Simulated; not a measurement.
# Si3N4 (P6_3/m): P_Si, q = 0, part 2 of 2

One charge state (0) of a substitutional impurity in Si3N4 (P6_3/m), run in a cell of 126 host atoms with 1 Si taken out and 1 P put in.

Plane-wave PAW DFT, PBEsol; relaxation and single points of a defect supercell.

So far: The starting structure; Relaxing the atoms, PBEsol.

### 3. Single point

Level of this step: plane-wave PAW DFT, PBEsol; single point of a neutral defect supercell on the structure relaxed with PBEsol; PAW set soft_1.

Defect states can disperse in a cell of this size, so the energy is taken again at a 2×2×2 shifted mesh, on the relaxed structure. This run also reports how far each state near the gap is spread, and the spin density at the nuclei.

The sampling is now a 2×2×2 shifted mesh.

q0_M1.point/input.yaml

```yaml
crystal:
  checkpoint: "../q0_M1.relax.run"
  host: checkpoint
basis:
  ecutwfc: 420
  xc_grid: 2
hamiltonian:
  xc: pbesol
  pseudopotentials: { kind: paw, paw: { folder: soft_1 }, xc_functional: pbe }
kpoints:
  mp_grid: { grid: [2, 2, 2], shift: [0.5, 0.5, 0.5] }
magnetization:
  spin_polarized: true
  initial_magnetization: 1
  spin_locking: { lock_magnetization: hard }
scf:
  occupations: { method: fermi_dirac, width: 0.01 }
  max_iter: 80
output:
  forces: true
  eigenvalues: true
  charged_corrections:
    epsilon: [4.29, 4.29, 4.37]
    static_epsilon: [8.29, 8.29, 8.25]
    defect_position: [0.352834, 0.473222, 0.583333]
  eigenstates: { localisation: true }
  populations: true
  efg: {}
checkpoint:
  read: "../q0_M1.relax.run"
  write: "../q0_M1.point.run"
  compress: false
  write_wavefunctions: false
  write_every: 100000
```

Run with:

```sh
dft run input.yaml --threads 8 --pin off --max-ram 22609MiB --backend cpu --events-out ev --progress --plain --runs-dir out
```

Numbers of over 12 decimals in the logs are rounded to 6 here.

Output:

```text
[...]
crystal.checkpoint: the structure is that of <dir>, a `relax` run, at its step 16: its result, under pbesol at a charge of 0 e; 126 atoms read, 0 with a starting moment; crystal.structure_sha256 for this input is
[...]
Crystal: 126 atoms, lattice volume = 1318.628 Å³
Basis set: ecut = 420 eV, 25805 PW (Γ), exchange–correlation on 180×180×120 points (8 copies of the dense FFT grid, shifted against one another)
Bands: 415, of which v1, the nominal top of the filled ones, is band 289 counted from 1 (288 counted from 0)
Symmetry: 1 space group operations
[...]
k-points: 4 of 8 (time reversal used)
[...]
Starting moments: Σ|m| = 1 μB on 126 of 126 sites; this step starts from the density that it was given
[...]
iter 1 solved again at ethr=1.53e-7 eV; its pass at ethr=3.10e-3 eV (dr2=8.80e-4 eV) is discarded
[...]
SCF iter   5: F=-61078.331610 eV  HF=-61078.331610 eV  |F-HF|=2.10e-9  |Δ(HF+E_count)|=   1.43e-8  Δρ=2.68e-7 (↑2.68e-7 ↓2.43e-7)  dr2=4.06e-9  dr2_m=6.34e-11  M=1.000 μB ∫|m|=1.059 μB  ethr=6.36e-12  ⟨swp⟩=3.8  Hψ=7535  notcnv=0
SCF 1 converged in 5 iterations: F = -61078.331610 eV  dr2 = 4.06e-9
[...]
SCF converged after 5 iterations
Magnetization: 1.0000 μB (289.0000 up, 288.0000 down)
Absolute magnetization: 1.0620 μB (∫|ρ↑−ρ↓|, with the PAW one-centre terms)
[...]
Per-site moments (μB) at R_I (Å): [(0.000112901, 0.716008), (0.012709, 0.700290), (3.046113601383895e-5, 0.714510), [... 123 left out ...]
Free energy (F): -61078.331610 eV
[...]
Internal energy: -61078.331610 eV  (E = F + TS)
E sigma→0 (E₀):  -61078.331610 eV
Fermi energy:    11.761315 (↑ 11.869550, ↓ 10.094976) eV
[...]
--- Forces (eV/Å), atoms counted from 1 ---
  atom   1  Si     0.00157715     0.00039323     0.00035973
  atom   2  Si     0.00137468     0.00133947     0.00170633
  [... 41 atoms left out ...]
  atom  44  P      0.00307959     0.00551545     0.00058090
  [... 4 atoms left out ...]
  atom  49  Si     0.00021238    -0.00038879    -0.00098145
  [... 2 atoms left out ...]
  atom  52  Si     0.00045297     0.00128503     0.00056660
  [... 3 atoms left out ...]
  atom  56  Si    -0.00034542     0.00061987    -0.00090915
  [... 5 atoms left out ...]
  atom  62  N      0.00222909     0.00252699    -0.00005197
  [... 4 atoms left out ...]
  atom  67  N     -0.00392750    -0.00002670     0.00049305
  [... 3 atoms left out ...]
  atom  71  N     -0.00372809    -0.00344629     0.00476687
  [... 14 atoms left out ...]
  atom  86  Si     0.00161566    -0.00041057    -0.00227763
  [... 26 atoms left out ...]
  atom 113  N     -0.00338128    -0.00191292    -0.00831113
  [... 13 atoms left out ...]
  max |Σ_I F_I| component: 3.24e-6 eV/Å
--- PAW observables at the nuclei: V_zz in 10²¹ V/m², potentials from the cell's mean, atoms counted from 1 ---
  [... 2 lines on atoms farther from the defect left out ...]
  atom   2  Si V_zz =    -1.225235   η = 0.8911   by run symmetry: allowed
            electrostatic potential = -1360.165507 V   contact ρ = 12820.772756 e/Å³   contact ρ_s (e/Å³): all electrons +0.654351, valence +0.672545
  [... 82 lines on atoms farther from the defect left out ...]
  atom  44  P  V_zz =    -4.870811   η = 0.3751   by run symmetry: allowed
[...]
atom  49  Si V_zz =    +1.057943   η = 0.5596   by run symmetry: allowed
[...]
atom  52  Si V_zz =    -0.798959   η = 0.8556   by run symmetry: allowed
[...]
atom  56  Si V_zz =    -0.420263   η = 0.7803   by run symmetry: allowed
[...]
atom  62  N  V_zz =    -5.943286   η = 0.6749   by run symmetry: allowed
[...]
atom  67  N  V_zz =    -6.527612   η = 0.5279   by run symmetry: allowed
[...]
atom  71  N  V_zz =    -5.131170   η = 0.5157   by run symmetry: allowed
[...]
atom  86  Si V_zz =    -1.225339   η = 0.8941   by run symmetry: allowed
[...]
atom 113  N  V_zz =    -5.130832   η = 0.5160   by run symmetry: allowed
[...]
--- Band table (eV; the first three rows and the last of 8) ---
[...]
[... further k-points left out ...]
--- Löwdin populations: 126 sites ---
  site symbol       q [e]    m [muB]
     0     Si      2.6457     0.0003
     1     Si      2.6620     0.0458
  [... 41 atoms left out ...]
    43      P      3.6167     0.4435
  [... 4 atoms left out ...]
    48     Si      2.6549     0.0020
  [... 2 atoms left out ...]
    51     Si      2.6620     0.0216
  [... 3 atoms left out ...]
    55     Si      2.6500     0.0026
  [... 5 atoms left out ...]
    61      N      5.8492     0.0050
  [... 4 atoms left out ...]
    66      N      5.8651     0.0081
  [... 3 atoms left out ...]
    70      N      5.8726     0.1319
  [... 14 atoms left out ...]
    85     Si      2.6620     0.0458
  [... 26 atoms left out ...]
   112      N      5.8726     0.1320
  [... 13 atoms left out ...]
  spilling = 0.014269 (of n_electrons = 577.000000)
```

The job ended after 4.7 min (8 threads of Arm Neoverse V2, shared host; peak memory 16 GiB).

Under PBEsol at a 2×2×2 shifted mesh the largest force component on this structure is 0.01 eV/Å.

From eigenstates.tsv, first k-point; energies on the run's zero. The participation number counts the atoms that a state is spread over, of 126; bands count from 0.

```csv
spin,band,energy (eV),occupation,participation,largest share on,share
down,282,7.614,1.00,61.8,N40,0.03
down,283,7.633,1.00,60.2,N21,0.03
down,284,7.759,1.00,27.2,N24,0.09
down,285,7.777,1.00,28.6,N64,0.07
down,286,7.848,1.00,79.5,N80,0.02
down,287,7.896,1.00,54.1,N63,0.04
down,288,12.201,0.00,8.8,P44,0.26
down,289,12.490,0.00,40.9,P44,0.10
down,290,12.659,0.00,111.9,P44,0.02
down,291,12.687,0.00,111.9,P44,0.02
down,292,12.851,0.00,93.4,P44,0.04
up,283,7.625,1.00,64.3,N21,0.03
up,284,7.753,1.00,26.0,N24,0.09
up,285,7.776,1.00,28.5,N106,0.07
up,286,7.843,1.00,79.2,N80,0.02
up,287,7.893,1.00,52.9,N63,0.04
up,288,11.323,1.00,5.8,P44,0.34
up,289,12.417,0.00,34.2,P44,0.10
up,290,12.640,0.00,110.2,P44,0.02
up,291,12.672,0.00,109.7,Si52,0.02
up,292,12.807,0.00,88.9,P44,0.05
up,293,12.953,0.00,85.6,Si52,0.04
```

Under PBEsol at the first k-point of a 2×2×2 shifted mesh, the highest filled state is spin up, spread over 6 of 126 atoms, and the lowest empty one, 0.88 eV above it, is spin down, spread over 9 of 126 atoms.

Löwdin populations of the atoms near the centre, and their excess over far atoms of the same element, which can also hold differences between inequivalent host sites (the log counts sites from 0):

```csv
atom,distance from the centre (Å),electrons,excess
P44,0.16,3.617,-
N67,1.62,5.865,-0.038
N62,1.66,5.849,-0.054
N71,1.82,5.873,-0.031
N113,1.82,5.873,-0.031
Si2,2.95,2.662,0.017
Si86,2.96,2.662,0.017
Si52,2.97,2.662,0.017
```

The largest moments in the atoms' spheres: P44 0.12, N113 0.10, N71 0.10, N29 0.01, Si2 0.01, Si86 0.01 μB.

Contact couplings A = (2/3) μ0 ge μB gN μN ρs / (2S h), for each element's most abundant magnetic isotope:

```csv
atom,isotope,distance from the centre (Å),contact spin density (e/Å³),A (MHz)
P44,31P,0.16,8.99,2413.1
Si2,29Si,2.95,0.654,-86.2
Si86,29Si,2.96,0.654,-86.1
N113,14N,1.82,1.75,83.7
N71,14N,1.82,1.75,83.7
Si52,29Si,2.97,0.485,-63.8
N62,14N,1.66,0.363,17.4
Si47,29Si,3.04,0.113,-14.9
Si89,29Si,3.04,0.113,-14.9
N29,14N,4.46,0.296,14.2
```

From the caveats of place-levels on the PBEsol run of this state at a 2×2×2 shifted mesh, each cut to its opening words:

- charge 0 (1 μB): flagged: stability check not made

### 4. Results

| Item | Value |
| --- | --- |
| charge | 0 |
| total moment | 1.00 μB, locked in the input |
| energy gained in the first finished relaxation of this state as set up | 4.89 eV, from the randomly displaced start |
| largest displacement from the ideal sites | 0.18 Å |
| neighbours of P44 | N 1.70, N 1.76, N 1.76, N 1.76, Si 2.92, Si 2.92, Si 2.96, Si 2.96, Si 2.96 Å |
| move of P44 off its site | 0.16 Å |
| highest filled state at the first k-point | spin up, spread over 6 of 126 atoms |
| lowest empty state at the first k-point | 0.88 eV above it, spin down, spread over 9 of 126 atoms |
| largest contact hyperfine coupling | 2413 MHz (31P, P44) |

What this shows: At charge 0 the cell relaxes by 4.89 eV from its start (a figure that depends in part on that start) in its first finished relaxation; after the last one (PBEsol) atoms stand up to 0.18 Å from the ideal sites; at the first k-point the highest filled state is spread over 6 of 126 atoms and the lowest empty one lies 0.88 eV above it. place-levels (PBEsol) holds charge 0 at 1 μB, and puts (+1/0) at 3.79 eV (no change of the lowest state) and (0/−1) at 2.79 eV (no change of the lowest state) above the valence top, with a gap of 4.19 eV. The energy fell by 4.886 eV from the randomly displaced start; against the sites as typed, N113 ends farthest off, by 0.18 Å, once the mean shift is taken out. Keep in mind: the images are only 8.7 Å apart; PBEsol makes the gap too small and tends to spread out bound carriers.

[Logs are printed without paths, hosts, clocks, repeated set-up lines and the standing remarks that a program may print on its own settings, such as how far it seeks lower states.]

[Hosts, paths, dates, database ids (printed as entryN), source tags and the programs' standing remarks are cut or masked in the printed files.]

[A defect's name tells the site on which it was built; relaxed atoms can leave that site.]

[For some hosts the program warned that the k-mesh of the response run may be too coarse for force constants and the static dielectric constant; such warnings are not shown here.]
